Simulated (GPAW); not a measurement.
# Fall of the electronic dielectric constant of cubic BaTiO₃ under a scissors shift, from one effective oscillator

Semilocal density functionals make the gap of BaTiO₃ too small. A common cheap repair is a scissors correction, which moves all empty bands up by one energy. Anyone who needs the refractive index, or the electronic screening between ions, must then ask how far this lowers the electronic dielectric constant. Two values of the unshifted dielectric function below the edge are enough for an estimate. The first attempt below contains an error in the treatment of the matrix elements; a bound exposes it, and the step is then corrected.

The phase is the cubic perovskite. Its soft lattice mode makes a large contribution to the full static dielectric constant, but here the ions are held fixed and "static" means the low-frequency limit of the electronic response alone.

## From the sum over transitions to one oscillator

For independent electrons, without local fields, the length form in Gaussian units with both spins counted is

$$\varepsilon(0)-1=\frac{16\pi e^2}{N_kV}\sum_{k,v,c}\frac{|\langle c|x|v\rangle|^2}{E_{cv}},\qquad E_{cv}=E_c-E_v .$$

$V$ is the cell volume and $N_k$ the number of k-points. At photon energy $E$ below the edge, $1/E_{cv}$ becomes $E_{cv}/(E_{cv}^2-E^2)$. The main approximation is to replace all transitions by one effective oscillator of energy $E_0$:

$$\varepsilon(E)-1=\frac{(\varepsilon(0)-1)\,E_0^2}{E_0^2-E^2}.$$

The cell is a measured structure; starting structures of one or more of the runs came from the Crystallography Open Database. The dielectric values are computed, and the shift is a chosen value, not a computed self-energy.

| quantity | symbol | value | unit | origin |
| --- | --- | --- | --- | --- |
| origin of the cell | $\text{cell}$ | measured (diffraction) | – | structure |
| k-point mesh of the calculation | $\mathbf{k}$ | 7×7×7 | – | setting of the run |
| Lorentzian broadening of the spectrum | $\eta$ | 0.15 | eV | setting of the run |
| least direct gap on the mesh | $E_g^{dir}$ | 1.916 | eV | computed [1] |
| scissors shift | $\Delta$ | 2 | eV | chosen condition |
| static ε₁, unshifted, without local fields | $\varepsilon(0)$ | 6.3510 | – | computed [2] |
| photon energy below the edge | $E_b$ | 0.944 | eV | chosen condition |
| ε₁ there, unshifted | $\varepsilon(E_b)$ | 6.5929 | – | computed [2] |
| static ε₁, unshifted, with local fields (RPA) | $\varepsilon_{LF}(0)$ | 6.115 | – | computed [2] |

[1] Computed: GPAW 26.7.0, DFT, PBE, plane-wave PAW (GPAW data sets), scalar-relativistic, bands on a dense mesh at fixed density.

[2] Computed: GPAW 26.7.0, DFT, PBE, plane-wave PAW (GPAW data sets), scalar-relativistic, linear-response TDDFT, optical limit.

The ratio of the susceptibilities at zero energy and at $E_b$ is

$$q=\frac{\varepsilon(0)-1}{\varepsilon(E_b)-1}=\frac{6.3510-1}{6.5929-1}=0.95675 .$$

The oscillator formula gives $1-q=E_b^2/E_0^2$, hence

$$E_0=\frac{E_b}{\sqrt{1-q}}=\frac{0.944\ \text{eV}}{\sqrt{1-0.95675}}=4.54\ \text{eV}.$$

The shift changes the oscillator energy from $E_0$ to $E_0+\Delta$, in the ratio

$$f=\frac{E_0}{E_0+\Delta}=\frac{4.54\ \text{eV}}{(4.54+2)\ \text{eV}}=0.6942 .$$

## Applying the shift

Optical strengths are often expressed through momentum matrix elements. With $p_{cv}=im\,(E_{cv}/\hbar)\,x_{cv}$, the static sum becomes

$$\varepsilon(0)-1=\frac{16\pi e^2\hbar^2}{m^2N_kV}\sum_{k,v,c}\frac{|p_{cv}|^2}{E_{cv}^3}.$$

The scissors correction leaves the orbitals alone, so the momentum elements stay fixed and the susceptibility scales as $f^3$:

$$\varepsilon_\Delta(0)=1+(6.3510-1)\times0.6942^3=2.790 .$$

## A bound that this value breaks

Unchanged orbitals also have unchanged position elements. In the length form, each transition's share is then multiplied by $E_{cv}/(E_{cv}+\Delta)$. This factor is smallest for the lowest transition, so the result cannot lie below the value found by placing all the strength at the least direct gap:

$$\varepsilon_{\min}=1+\frac{(6.3510-1)\times1.916\ \text{eV}}{(1.916+2)\ \text{eV}}=3.618 .$$

The value 2.790 is below this bound. The absorption spectrum shows the same contradiction. With fixed position elements, $\varepsilon_2$ moves up in energy with its height kept; with fixed momentum elements its height would drop, although the energy scale has only been shifted rigidly.

The fault lies in the link between momentum and position. Light couples to the velocity $\dot x=(i/\hbar)[H,x]$. The scissors operator acts on empty states only, so it is non-local and does not commute with $x$. It adds a term to the velocity, whose matrix element becomes

$$\langle c|\dot x|v\rangle=\frac{i}{\hbar}(E_{cv}+\Delta)\,x_{cv}.$$

The elements of $p$ do stay fixed, but $p/m$ is no longer the velocity. The squared velocity element grows by two powers of $(E_{cv}+\Delta)/E_{cv}$, which cancel two of the three powers in the denominator. One power of $f$ remains.

## The corrected values

Without local fields,

$$\varepsilon_\Delta(0)=1+(6.3510-1)\times0.6942=4.715 ,$$

which respects the bound. Local fields mix the transitions, so a common factor is then a further approximation. Applied to the unshifted constant with local fields, it gives

$$\varepsilon_{\Delta,LF}(0)=1+(6.115-1)\times0.6942=4.551 .$$

The estimated fall is therefore $6.115-4.551=1.564$. Since $n=\sqrt{\varepsilon}$, the refractive index falls by

$$-\frac{\delta n}{n}=100\times\left(1-\sqrt{\frac{4.551}{6.115}}\right)\%=14\,\% .$$

## How far one oscillator can be trusted

The references are fuller calculations with the empty bands shifted explicitly, at the same level as the unshifted input. They test the single oscillator, not the choice of shift.

| quantity | by hand | reference | unit | hand value less reference |
| --- | --- | --- | --- | --- |
| without local fields, against the sum over states with shifted bands | 4.715 | 4.977 (a) | – | −0.26 (−5.3 %) |
| with local fields, against the RPA calculation with shifted bands | 4.551 | 4.808 (a) | – | −0.26 (−5.3 %) |

(a) Full calculation, as in [2].

Both estimates are too low by about 5 % of the dielectric constant. The question concerns the fall, however, and there the miss is larger: with local fields the fuller calculation gives $6.115-4.808\approx1.3$, so the oscillator overstates the fall by about a fifth.

Without local fields, the sign of this error can be shown. Let $\langle\dots\rangle$ be an average over transitions, weighted by their shares of $\varepsilon(0)-1$. Low-energy dispersion fixes $1/E_0^2=\langle1/E_{cv}^2\rangle$, while the exact scaling factor obeys

$$\left\langle\frac{1}{1+\Delta/E_{cv}}\right\rangle\ \ge\ \frac{1}{1+\Delta\langle1/E_{cv}\rangle}\ \ge\ \frac{1}{1+\Delta/E_0}=f .$$

The first inequality holds because the function is convex in $1/E_{cv}$, the second because a mean never exceeds the root of the mean square. Dispersion favours the low transitions too strongly, and any spread in energy makes the estimate fall too far. In BaTiO₃ the spread is considerable, since transitions from oxygen 2p states reach both groups of titanium 3d states and, higher up, barium 5d states.

Raising $E_0$ by 1 eV would raise the estimate by roughly 0.2, so the miss corresponds to an effective energy rather more than 1 eV too low. The broadening enters through $(\eta/E_{cv})^2$, below one per cent even at the edge, and is not the main cause. The misses with and without local fields are nearly equal, so the common factor adds little error here.

For practical use the shift matters as much as the oscillator: the estimate drops by about 0.5 for each further eV, so a doubt of half an eV in $\Delta$ weighs as much as the present miss. A rigid shift also ignores differences between the corrections to titanium and barium states. Nor is the lowered constant by itself a prediction of a measured one, because the electron–hole attraction, absent here, would raise it again.

Measured cost of this study's runs, whether or not they are used above (GPAW, PBE, BaTiO3, 5 atoms, cutoff 500 eV), on shared hosts:

| run | k-mesh | local-field cutoff | hardware | runs | wall time |
| --- | --- | --- | --- | --- | --- |
| dielectric function | 7×7×7 | 50 eV | 1 thread of Arm Neoverse V2 | 2 | 8.6 to 8.8 s each |
| SCF | 6×6×6 | – | 1 thread of Intel Xeon Platinum 8559C (Emerald Rapids) | 1 | 14 s |
| states at fixed density | 7×7×7 | – | 1 thread of Intel Xeon Platinum 8559C (Emerald Rapids) | 1 | 26 s |

Each time is that of one step. Some steps read the files of earlier runs, which need not all be listed here.
